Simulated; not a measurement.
## How many bands does the GW gap of FeS2 (Marcasite) need?

How do accuracy and time trade against each other in G0W0 on FeS2 (Marcasite)?

Program: an electronic-structure code. Level of theory: G0W0 on PBE, plane waves, PAW. Results are calculated unless marked as measured.

In doubt: one-shot GW on d or f shells is unsure, so the values of those runs are not to be relied on.

## (1) Starting point

The structure is orthorhombic, space group Pnnm (No. 58). The conventional cell has a = 4.445 Å, b = 5.425 Å, c = 3.386 Å, α = 90.00°, β = 90.00°, γ = 90.00°. Nearest to Fe lie 6 S at 2.24 to 2.25 Å. Nearest to S lie 1 S at 2.21 Å and 3 Fe at 2.24 to 2.25 Å. Farther neighbours and most contacts between anions are not listed.

The cell and positions come from the Crystallography Open Database and are kept as given unless a step says otherwise. The default PAW set here is soft_2. Its files were made with PBE.

## (2) 86 empty bands, screening to 60 eV

G0W0 replaces the xc potential by the self-energy, built once from these orbitals. Only a window of levels is corrected, while the sums run over the empty bands that the input names.

The input, input.yaml:

```yaml
crystal:
  lattice:
    - [4.4446, 0.0, 0.0]
    - [0.0, 5.4246, 0.0]
    - [0.0, 0.0, 3.3864]
  atoms:
    - { symbol: Fe, position: [0.0, 0.0, 0.0] }
    - { symbol: Fe, position: [0.5, 0.5, 0.5] }
    - { symbol: S, position: [0.2004, 0.3787, 0.0] }
    - { symbol: S, position: [0.7996, 0.6213, 0.0] }
    - { symbol: S, position: [0.7004, 0.1213, 0.5] }
    - { symbol: S, position: [0.2996, 0.8787, 0.5] }
kpoints:
  mp_grid: { grid: [4, 4, 4] }
hamiltonian:
  xc: pbe
scf:
  occupations: { method: fixed }
gw:
  n_empty_bands: 86
  ecut_chi: 60
  qp_bands: [v2, c2]
  qp_kpoints: band_edges
  screening: { model: contour_deformation }
```

Run with:

```console
dft run input.yaml --threads 3 --pin off --max-ram 92160MiB --backend cuda --events-out ev --progress --plain --runs-dir out --devices 1 --max-vram 13GiB
```

Numbers of over 12 decimals in the logs are rounded to 6 here.

Output:

```text
GPUs: using 1 of 1 available (devices: 1).
Engine: dft, x86_64-unknown-linux-gnu
Pseudopotentials: kind: paw
Pseudopotential: Fe, paw, valence charge 16, recommended cutoff 420 eV (normal), Fe.paw
Pseudopotential: S, paw, valence charge 6, recommended cutoff 420 eV (normal), S.paw
Functional definition: PBE
  parameter kappa = 0.804
  parameter beta = 0.066725
  exchange = pbe_x(kappa = kappa, mu = beta*pi^2/3)
  correlation = pbe_c(beta = beta)
device memory: the entry about to start is reckoned to put 1.1 GiB on a device that reports 36.1 GiB free (of which the cap on the GPU budget leaves the run 13.0 GiB)
GPU FFT provider: cuFFT
GPU libraries: cuBLAS 13.8.2, cuFFT 12.4.0, cuSOLVER 12.3.4
Crystal: 6 atoms, lattice volume = 81.647 Å³
Basis set: ecut = 420 eV, 1607 PW (Γ)
Bands: 34, of which v1, the nominal top of the filled ones, is band 28 counted from 1 (27 counted from 0)
Symmetry: 8 space group operations
Space group: Pnnm (ITA 58), of the structure as read, at distance tolerance 4.3e-5 Å
k-points: 27 of 64
Non-local potential: Fe, projectors of the file, l = 0: 3, l = 1: 2, l = 2: 3, l = 3: 1
Non-local potential: S, projectors of the file, l = 0: 2, l = 1: 2, l = 2: 2
PAW form: soft (Blöchl's): semilocal exchange-correlation on the pseudo side does not see the compensation charge
PAW one-centre angular grid: Fe, 590 points (default); XC on 64 Gauss nodes
PAW one-centre angular grid: S, 110 points (default); XC on 64 Gauss nodes
Initial density: superposition of atomic densities (neutral atoms: chi_scale 0, normalization atom), corrected by the library's trained network
Initial wavefunctions: pseudopotential atomic-orbital guess
GPU buffer pool allocated for 28800 grid points (all kernels)
GPU transforms: local potential and band sums: pruned to the plane-wave sphere, on 30×40×24
Functional: x = pbe(κ = 0.804, μ = 0.219515), c = pbe(β = 0.066725)
SCF iter   1: F=—  HF=-12572.392679 eV  |F-HF|=—  |Δ(HF+E_count)|=         —  Δρ=5.94e-3  dr2=8.93e-3  ethr=1.77e-3  ⟨swp⟩=4.8  Hψ=3294  notcnv=0  defer=95
preconditioner: auto → Resta (q_TF=auto, 2.562 Å⁻¹)  ε∞=13.1  [insulator: Δε(μ)=0.901 eV  Ē_g=7.462 eV  n_scr=20 (ndim 8)  ℏωp=26.0 eV  f_vac=0.000  ε∞_Penn≈13.1]
SCF iter   2: F=—  HF=-12572.389955 eV  |F-HF|=—  |Δ(HF+E_count)|=   2.72e-3  Δρ=3.59e-3  dr2=4.46e-3  ethr=1.59e-5  ⟨swp⟩=2.0  Hψ=1722  notcnv=0  defer=108
SCF iter   3: F=—  HF=-12572.391233 eV  |F-HF|=—  |Δ(HF+E_count)|=   1.28e-3  Δρ=4.47e-3  dr2=1.47e-2  ethr=7.97e-6  ⟨swp⟩=2.4  Hψ=1642  notcnv=0  defer=107  recentre
SCF iter   4: F=—  HF=-12572.389810 eV  |F-HF|=—  |Δ(HF+E_count)|=   1.42e-3  Δρ=5.03e-4  dr2=8.62e-5  ethr=7.97e-6  ⟨swp⟩=2.1  Hψ=1246  notcnv=0  defer=105
SCF iter   5: F=—  HF=-12572.389821 eV  |F-HF|=—  |Δ(HF+E_count)|=   1.04e-5  Δρ=1.32e-4  dr2=1.06e-5  ethr=1.54e-7  ⟨swp⟩=2.7  Hψ=1456  notcnv=0  defer=63
SCF iter   6: F=—  HF=-12572.389823 eV  |F-HF|=—  |Δ(HF+E_count)|=   2.54e-6  Δρ=5.07e-5  dr2=1.87e-6  ethr=1.89e-8  ⟨swp⟩=2.3  Hψ=1245  notcnv=0  defer=67
SCF iter   7: F=—  HF=-12572.389824 eV  |F-HF|=—  |Δ(HF+E_count)|=   1.77e-7  Δρ=1.85e-5  dr2=2.40e-7  ethr=3.33e-9  ⟨swp⟩=1.4  Hψ=884  notcnv=0  defer=67
SCF iter   8: F=-12572.389823 eV  HF=-12572.389824 eV  |F-HF|=1.53e-8  |Δ(HF+E_count)|=   2.98e-9  Δρ=5.21e-6  dr2=2.09e-8  ethr=1.79e-10  ⟨swp⟩=7.3  Hψ=3002  notcnv=0
SCF 1 converged in 8 iterations: F = -12572.389823 eV  dr2 = 2.09e-8
  greatest PAW one-centre occupation: 1.000 electrons in one spin orbital (limit 2), on the Fe atom at site 1 (counted from 0), in its partial waves of l = 0
device memory: the entry about to start is reckoned to put 1.1 GiB (of the 1.2 GiB reckoned in all, the device holds 0.1 GiB already) on a device that reports 39.8 GiB free (of which the cap on the GPU budget leaves the run 12.9 GiB)
NSCF: frozen V_eff on 27 k-points, pencils in batches of 32, up to order 136
the band table was solved once the SCF had ended and its energy, with any forces and stress, was formed, with the checks that follow a solve (3712 applications of the Hamiltonian). They found nothing against the state; the energy, forces and stress were not computed again (output.eigenvalues in the input reference)
device memory: the entry about to start is reckoned to put 2.7 GiB on a device that reports 42.2 GiB free (of which the cap on the GPU budget leaves the run 13.0 GiB)
NSCF: frozen V_eff on 27 k-points
G₀W₀ screening: q 1/27
[... further progress lines ...]
SCF converged after 8 iterations
Free energy (F): -12572.389823 eV
Harris-Foulkes:  -12572.389824 eV  (|F-HF|=1.53e-8)
Internal energy: -12572.389823 eV  (E = F + TS)
E sigma→0 (E₀):  -12572.389823 eV
Fermi energy:    12.475296 eV
--- Per-component energies (eV) ---
  E_band       = -491.560169
  E_kinetic    = 1145.340132
  E_local      = -6164.878572  (includes V_loc(G=0)·N_el)
  E_nonlocal   = 541.100309
  E_hartree    = 2629.007841
  E_xc         = -629.749894
  E_vxc        = -661.410337  (∫ρ·V_xc dr)
  E_paw        = -5128.974603  (= ΣΔE_a)
  E_vpaw       = -609.742510  (= ΣTr[D̂ρ^β])
  E_aug_tail   = 0.001691  (compensation charges beyond the density's cutoff)
  E_ewald      = -4964.236727
  E_smearing   = -0.000000  (= −TS)
  E_closure    = -0.000000  (closes the sum)
  Σ components = -12572.389823   (vs F -12572.389823, Δ=0.00e0)
--- Band table (eV; the first three rows and the last of 27) ---
  k-point 0: bands = [... 24 lower, 11.5330, 11.7610, 11.7988, 11.9841, 13.7284, 13.9242, 15.2868, 15.5766, ... 2 higher]
  k-point 1: bands = [... 24 lower, 11.5635, 11.5719, 12.3233, 12.4335, 14.0615, 14.1635, 14.2037, 14.9657, ... 2 higher]
  k-point 2: bands = [... 24 lower, 11.5951, 11.5951, 12.1182, 12.1182, 13.9590, 13.9590, 14.1581, 14.1581, ... 2 higher]
  k-point 26: bands = [... 24 lower, 11.8958, 11.8958, 12.1639, 12.1639, 14.1780, 14.1780, 14.5464, 14.5464, ... 2 higher]
--- G₀W₀: contour deformation, 7 samples at zero and on the imaginary axis and 1 off it, 64 q-points, 86 empty bands' worth ---
  eigenvalues of the whole cell's RPA ε∞ on this k-mesh (on a slab, of 1 + 4πα/V) = 18.9660, 20.0846, 21.4215; static W/v taken at q = 0 is 0.050054
  gw.qp_kpoints: band_edges: 27 of 27 stored k-points solved, in 1 pass; an edge of the gap read off the rows below is read off those points alone
  `?` marks the rows in doubt; gw_qp.tsv's column doubts and the gw_qp event give each row's grounds
    ik  band        ε_KS         Σx   Σc(E_QP)       V_xc       Z   E_QP_lin       E_QP  E_QP is
     0    27     11.7988   -33.7970     5.3394   -29.3383  0.6505    12.6577    12.6796  root
     0    28     11.9841   -30.6315     3.2198   -28.3790  0.6737    12.9345    12.9514  root
     0    29     13.7284   -11.6223    -3.3470   -15.5217  0.7593    14.2867    14.2807  root
     0    30     13.9242   -25.6471    -3.3623   -30.2447  0.6799    15.2036    15.1596  root
     1    27     12.3233   -33.4380     5.3851   -28.8273  0.6658    13.0834    13.0978  root
     1    28     12.4335   -33.5090     5.6951   -28.5432  0.6667    13.1494    13.1628  root
     1    29     14.0615   -23.9823    -3.8980   -29.0941  0.6821    15.3243    15.2753  root
     1    30     14.1635   -21.7924    -4.0161   -26.9086  0.6891    15.3191    15.2638  root
     2    27     12.1182   -35.5855     6.5838   -29.8034  0.6438    12.8991    12.9199  root
     2    28     12.1182   -35.5855     6.5838   -29.8034  0.6438    12.8991    12.9199  root
     2    29     13.9590   -22.1668    -5.1649   -28.6315  0.6792    15.3219    15.2588  root
     2    30     13.9590   -22.1668    -5.1649   -28.6315  0.6792    15.3219    15.2588  root
     3    27     11.9406   -33.5119     5.2122   -29.1573  0.6570    12.7792    12.7982  root
     3    28     11.9619   -29.9884     4.4127   -26.2988  0.6780    12.6726    12.6850  root
     3    29     13.6610   -14.5155    -3.0024   -18.1833  0.7456    14.3349    14.3263  root
     3    30     13.7590   -24.3026    -3.3089   -28.7747  0.6897    14.9932    14.9222  root ?
     4    27     12.2454   -33.3787     5.8337   -28.2685  0.6621    12.9544    12.9689  root
     4    28     12.4211   -33.0298     5.4651   -28.2958  0.6687    13.1390    13.1522  root
     4    29     13.9389   -21.5510    -4.1774   -26.8688  0.6942    15.1438    15.0792  root
     4    30     14.1447   -20.4651    -4.6437   -26.2479  0.6930    15.3523    15.2837  root
     5    27     12.1341   -35.8322     6.6833   -29.9469  0.6432    12.9115    12.9322  root
     5    28     12.1341   -35.8322     6.6833   -29.9469  0.6432    12.9115    12.9322  root
     5    29     13.6032   -23.6079    -4.4575   -29.3997  0.6830    14.9879    14.9375  root
     5    30     13.6032   -23.6079    -4.4575   -29.3997  0.6830    14.9879    14.9375  root
     6    27     12.1727   -32.4688     4.9127   -28.3504  0.6700    12.9526    12.9670  root
[...]
16    29     13.7827   -22.8351    -3.8456   -27.8802  0.6906    15.0282    14.9822  root ?
    16    30     13.7827   -22.8351    -3.8456   -27.8802  0.6906    15.0282    14.9822  root ?
[...]
19    29     13.5841   -21.9700    -3.9430   -27.0769  0.6977    14.8192    14.7479  root ?
    19    30     13.5841   -21.9700    -3.9430   -27.0769  0.6977    14.8192    14.7479  root ?
[...]
25    27     11.9813   -33.0971     5.6138   -28.2686  0.6534    12.7475    12.7667  root
    25    28     11.9813   -33.0971     5.6138   -28.2686  0.6534    12.7475    12.7667  root
    25    29     14.1653   -21.7008    -3.5161   -26.2739  0.6964    15.2663    15.2223  root
    25    30     14.1653   -21.7008    -3.5161   -26.2739  0.6964    15.2663    15.2223  root
    26    27     12.1639   -36.1849     6.8262   -30.1514  0.6429    12.9364    12.9566  root
    26    28     12.1639   -36.1849     6.8262   -30.1514  0.6429    12.9364    12.9566  root
    26    29     14.1780   -15.4124    -3.3832   -19.5476  0.7332    14.9450    14.9300  root
    26    30     14.1780   -15.4124    -3.3832   -19.5476  0.7332    14.9450    14.9300  root
```

The job ended after 12 s (1 × NVIDIA H100 80GB HBM3 (shared by 6 runs) with 3 threads of AMD EPYC 7R13 (Zen 3), shared host; peak memory 1.2 GiB; 15 s of CPU time).

Reading the cycles: dr2 is the Hartree energy of the density residual (eV), the measure of convergence; HF is the Harris–Foulkes estimate of the energy, which meets the free energy F at convergence.

Numbers from this step:

```
bands summed                                 : 114
RPA ε∞ on this mesh (eigenvalues)            : 18.97, 20.08, 21.42
plane waves in the screening matrix          : 83
q-points in the mesh                         : 64
G0W0 gap on the mesh                         : 1.087 eV
k of the valence top                         : 0.25, 0, 0.25
k of the conduction bottom                   : 0, 0, 0
starting gap on the mesh                     : 0.8874 eV
Z at the valence top                         : 0.6709
Z at the conduction bottom                   : 0.7593
least direct G0W0 gap on the computed points : 1.329 eV
```

The gap on the mesh goes from 0.89 eV to 1.09 eV, a correction of +0.20 eV, though a band edge has moved to another state.

## (3) 243 empty bands, screening to 120 eV

Bands and screening cutoff are moved together, since each hides the error of the other.

input.yaml, as its differences from that of step 2:

```diff
@@ -19,4 +19,4 @@
 gw:
-  n_empty_bands: 86
-  ecut_chi: 60
+  n_empty_bands: 243
+  ecut_chi: 120
   qp_bands: [v2, c2]
```

Output:

```text
GPUs: using 1 of 1 available (devices: 1).
[...]
GPU FFT provider: cuFFT
GPU libraries: cuBLAS 13.8.2, cuFFT 12.4.0, cuSOLVER 12.3.4
Crystal: 6 atoms, lattice volume = 81.647 Å³
Basis set: ecut = 420 eV, 1607 PW (Γ)
Bands: 34, of which v1, the nominal top of the filled ones, is band 28 counted from 1 (27 counted from 0)
Symmetry: 8 space group operations
[...]
k-points: 27 of 64
[...]
GPU buffer pool allocated for 28800 grid points (all kernels)
[...]
SCF iter   1: F=—  HF=-12572.392679 eV  |F-HF|=—  |Δ(HF+E_count)|=         —  Δρ=5.94e-3  dr2=8.93e-3  ethr=1.77e-3  ⟨swp⟩=4.8  Hψ=3294  notcnv=0  defer=95
[...]
SCF iter   8: F=-12572.389823 eV  HF=-12572.389824 eV  |F-HF|=1.53e-8  |Δ(HF+E_count)|=   2.98e-9  Δρ=5.21e-6  dr2=2.09e-8  ethr=1.79e-10  ⟨swp⟩=7.3  Hψ=3002  notcnv=0
SCF 1 converged in 8 iterations: F = -12572.389823 eV  dr2 = 2.09e-8
[...]
NSCF: frozen V_eff on 27 k-points, pencils in batches of 32, up to order 136
[...]
NSCF: frozen V_eff on 27 k-points
G₀W₀ screening: q 1/27
[... further progress lines ...]
SCF converged after 8 iterations
Free energy (F): -12572.389823 eV
[...]
Internal energy: -12572.389823 eV  (E = F + TS)
E sigma→0 (E₀):  -12572.389823 eV
Fermi energy:    12.475296 eV
[...]
--- Band table (eV; the first three rows and the last of 27) ---
  k-point 0: bands = [... 24 lower, 11.5330, 11.7610, 11.7988, 11.9841, 13.7284, 13.9242, 15.2868, 15.5766, ... 2 higher]
  k-point 1: bands = [... 24 lower, 11.5635, 11.5719, 12.3233, 12.4335, 14.0615, 14.1635, 14.2037, 14.9657, ... 2 higher]
  k-point 2: bands = [... 24 lower, 11.5951, 11.5951, 12.1182, 12.1182, 13.9590, 13.9590, 14.1581, 14.1581, ... 2 higher]
  k-point 26: bands = [... 24 lower, 11.8958, 11.8958, 12.1639, 12.1639, 14.1780, 14.1780, 14.5464, 14.5464, ... 2 higher]
[...]
bands read: the sum over 271 bands ends inside a degenerate multiplet in 18 slots, whose members it reads at an even weight; the widest, k=2: bands 271 to 272 (counted from 1) at 1/2 each
[...]
0    27     11.7988   -33.7970     5.1707   -29.3383  0.6386    12.4948    12.5108  root
     0    28     11.9841   -30.6315     2.9482   -28.3790  0.6618    12.6693    12.6798  root
     0    29     13.7284   -11.6223    -3.7381   -15.5217  0.7527    13.8901    13.8897  root
     0    30     13.9242   -25.6471    -3.7120   -30.2447  0.6693    14.8353    14.8097  root
     1    27     12.3233   -33.4380     5.2311   -28.8273  0.6557    12.9338    12.9438  root
     1    28     12.4335   -33.5090     5.5453   -28.5432  0.6575    13.0040    13.0130  root
     1    29     14.0615   -23.9823    -4.2799   -29.0941  0.6716    14.9177    14.8934  root
     1    30     14.1635   -21.7924    -4.3899   -26.9086  0.6793    14.9084    14.8899  root
[...]
26    27     12.1639   -36.1849     6.7226   -30.1514  0.6334    12.8368    12.8531  root
    26    28     12.1639   -36.1849     6.7226   -30.1514  0.6334    12.8368    12.8531  root
    26    29     14.1780   -15.4124    -3.7270   -19.5476  0.7249    14.5900    14.5862  root
    26    30     14.1780   -15.4124    -3.7270   -19.5476  0.7249    14.5900    14.5862  root
```

Elapsed: 33 s, on 1 × NVIDIA H100 80GB HBM3 (shared by 6 runs) with 3 threads; peak memory 1.5 GiB.

Numbers from this step:

```yaml
bands_summed: 271
rpa_eps_infinity_on_this_mesh_eigenvalues: 18.76, 19.77, 20.94
plane_waves_in_the_screening_matrix: 225
q_points_in_the_mesh: 64
g0w0_gap_on_the_mesh: 0.8479 eV
k_of_the_valence_top: 0.25, 0, 0.25
k_of_the_conduction_bottom: 0, 0, 0
starting_gap_on_the_mesh: 0.8874 eV
z_at_the_valence_top: 0.6617
z_at_the_conduction_bottom: 0.7527
least_direct_g0w0_gap_on_the_computed_points: 1.210 eV
```

Against the run with 4×4×4 mesh, 86 empty bands, screening to 60 eV, the gap moves by −0.24 eV.

## (4) 524 empty bands, screening to 200 eV

input.yaml, as its differences from that of step 3:

```diff
@@ -19,4 +19,4 @@
 gw:
-  n_empty_bands: 243
-  ecut_chi: 120
+  n_empty_bands: 524
+  ecut_chi: 200.0
   qp_bands: [v2, c2]
```

Output:

```text
GPUs: using 1 of 1 available (devices: 1).
[...]
GPU FFT provider: cuFFT
GPU libraries: cuBLAS 13.8.2, cuFFT 12.4.0, cuSOLVER 12.3.4
Crystal: 6 atoms, lattice volume = 81.647 Å³
Basis set: ecut = 420 eV, 1607 PW (Γ)
Bands: 34, of which v1, the nominal top of the filled ones, is band 28 counted from 1 (27 counted from 0)
Symmetry: 8 space group operations
[...]
k-points: 27 of 64
[...]
1    30     14.1635   -21.7924    -4.5751   -26.9086  0.6727    14.7151    14.7047  root
[...]
26    27     12.1639   -36.1849     6.6101   -30.1514  0.6253    12.7282    12.7405  root
    26    28     12.1639   -36.1849     6.6101   -30.1514  0.6253    12.7282    12.7405  root
    26    29     14.1780   -15.4124    -3.9022   -19.5476  0.7215    14.4122    14.4110  root
    26    30     14.1780   -15.4124    -3.9022   -19.5476  0.7215    14.4122    14.4110  root
[key lines of the parts left out:]
SCF converged after 8 iterations
Free energy (F): -12572.389823 eV
Fermi energy:    12.475296 eV
```

Elapsed: 70 s, on 1 × NVIDIA H100 80GB HBM3 (shared by 6 runs) with 3 threads; peak memory 2.7 GiB; 49 s of CPU time.

Numbers from this step:

```
bands summed                                 : 552
RPA ε∞ on this mesh (eigenvalues)            : 18.69, 19.69, 20.84
plane waves in the screening matrix          : 517
G0W0 gap on the mesh                         : 0.7868 eV
k of the valence top                         : 0.25, 0, 0.25
k of the conduction bottom                   : 0, 0, 0
starting gap on the mesh                     : 0.8874 eV
least direct G0W0 gap on the computed points : 1.164 eV
```

Against the run with 4×4×4 mesh, 243 empty bands, screening to 120 eV, the gap moves by −0.06 eV.

## (5) Changing the k mesh: 4×2×4 mesh, 243 empty bands, screening to 120 eV

A second mesh at equal bands and cutoff isolates the sampling error. Bands and cutoff differ from the step before, so it is read against an earlier run that matches them.

input.yaml, as its differences from that of step 4:

```diff
@@ -13,3 +13,3 @@
 kpoints:
-  mp_grid: { grid: [4, 4, 4] }
+  mp_grid: { grid: [4, 2, 4] }
 hamiltonian:
@@ -19,4 +19,4 @@
 gw:
-  n_empty_bands: 524
-  ecut_chi: 200.0
+  n_empty_bands: 243
+  ecut_chi: 120
   qp_bands: [v2, c2]
```

Output:

```text
GPUs: using 1 of 1 available (devices: 1).
[...]
GPU FFT provider: cuFFT
GPU libraries: cuBLAS 13.8.2, cuFFT 12.4.0, cuSOLVER 12.3.4
Crystal: 6 atoms, lattice volume = 81.647 Å³
Basis set: ecut = 420 eV, 1607 PW (Γ)
Bands: 34, of which v1, the nominal top of the filled ones, is band 28 counted from 1 (27 counted from 0)
Symmetry: 8 space group operations
[...]
k-points: 18 of 32
[...]
1    30     14.1641   -21.8210    -4.3592   -26.9080  0.6801    14.9094    14.8920  root
[...]
17    27     12.1678   -36.1975     6.7330   -30.1536  0.6332    12.8405    12.8568  root
    17    28     12.1678   -36.1975     6.7330   -30.1536  0.6332    12.8405    12.8568  root
    17    29     14.1756   -15.3526    -3.7883   -19.5500  0.7247    14.5885    14.5846  root
    17    30     14.1756   -15.3526    -3.7883   -19.5500  0.7247    14.5885    14.5846  root
[key lines of the parts left out:]
SCF converged after 8 iterations
Free energy (F): -12572.381899 eV
Fermi energy:    12.477333 eV
```

Wall time 18 s (1 × NVIDIA H100 80GB HBM3 (shared by 6 runs) with 3 threads); peak memory 1.4 GiB; 33 s of CPU time.

Numbers from this step:

* bands summed: 271
* RPA ε∞ on this mesh (eigenvalues): 18.57, 20.09, 20.76
* plane waves in the screening matrix: 225
* G0W0 gap on the mesh: 0.8508 eV
* k of the valence top: 0.25, 0, 0.25
* k of the conduction bottom: 0, 0, 0
* starting gap on the mesh: 0.8832 eV
* least direct G0W0 gap on the computed points: 1.230 eV

Against the run with 4×4×4 mesh, 243 empty bands, screening to 120 eV, the gap moves by +0.003 eV.

[end of part 1 of 2]

[Paths, hosts, dates, memory and timing lines, banners, echoed tables and standing remarks are left out of the program output.]

[Logs are printed without paths, hosts, clocks, repeated set-up lines and the standing remarks that a program may print on its own settings, such as how far it seeks lower states.]

[Runs of the session that timed out or met a known fault of the program may be left out.]

[Cells called generated may have been cut or substituted from an entry of the Crystallography Open Database or the Materials Project.]

[Hosts, paths, dates, database ids (printed as entryN), source tags and the programs' standing remarks are cut or masked in the printed files.]
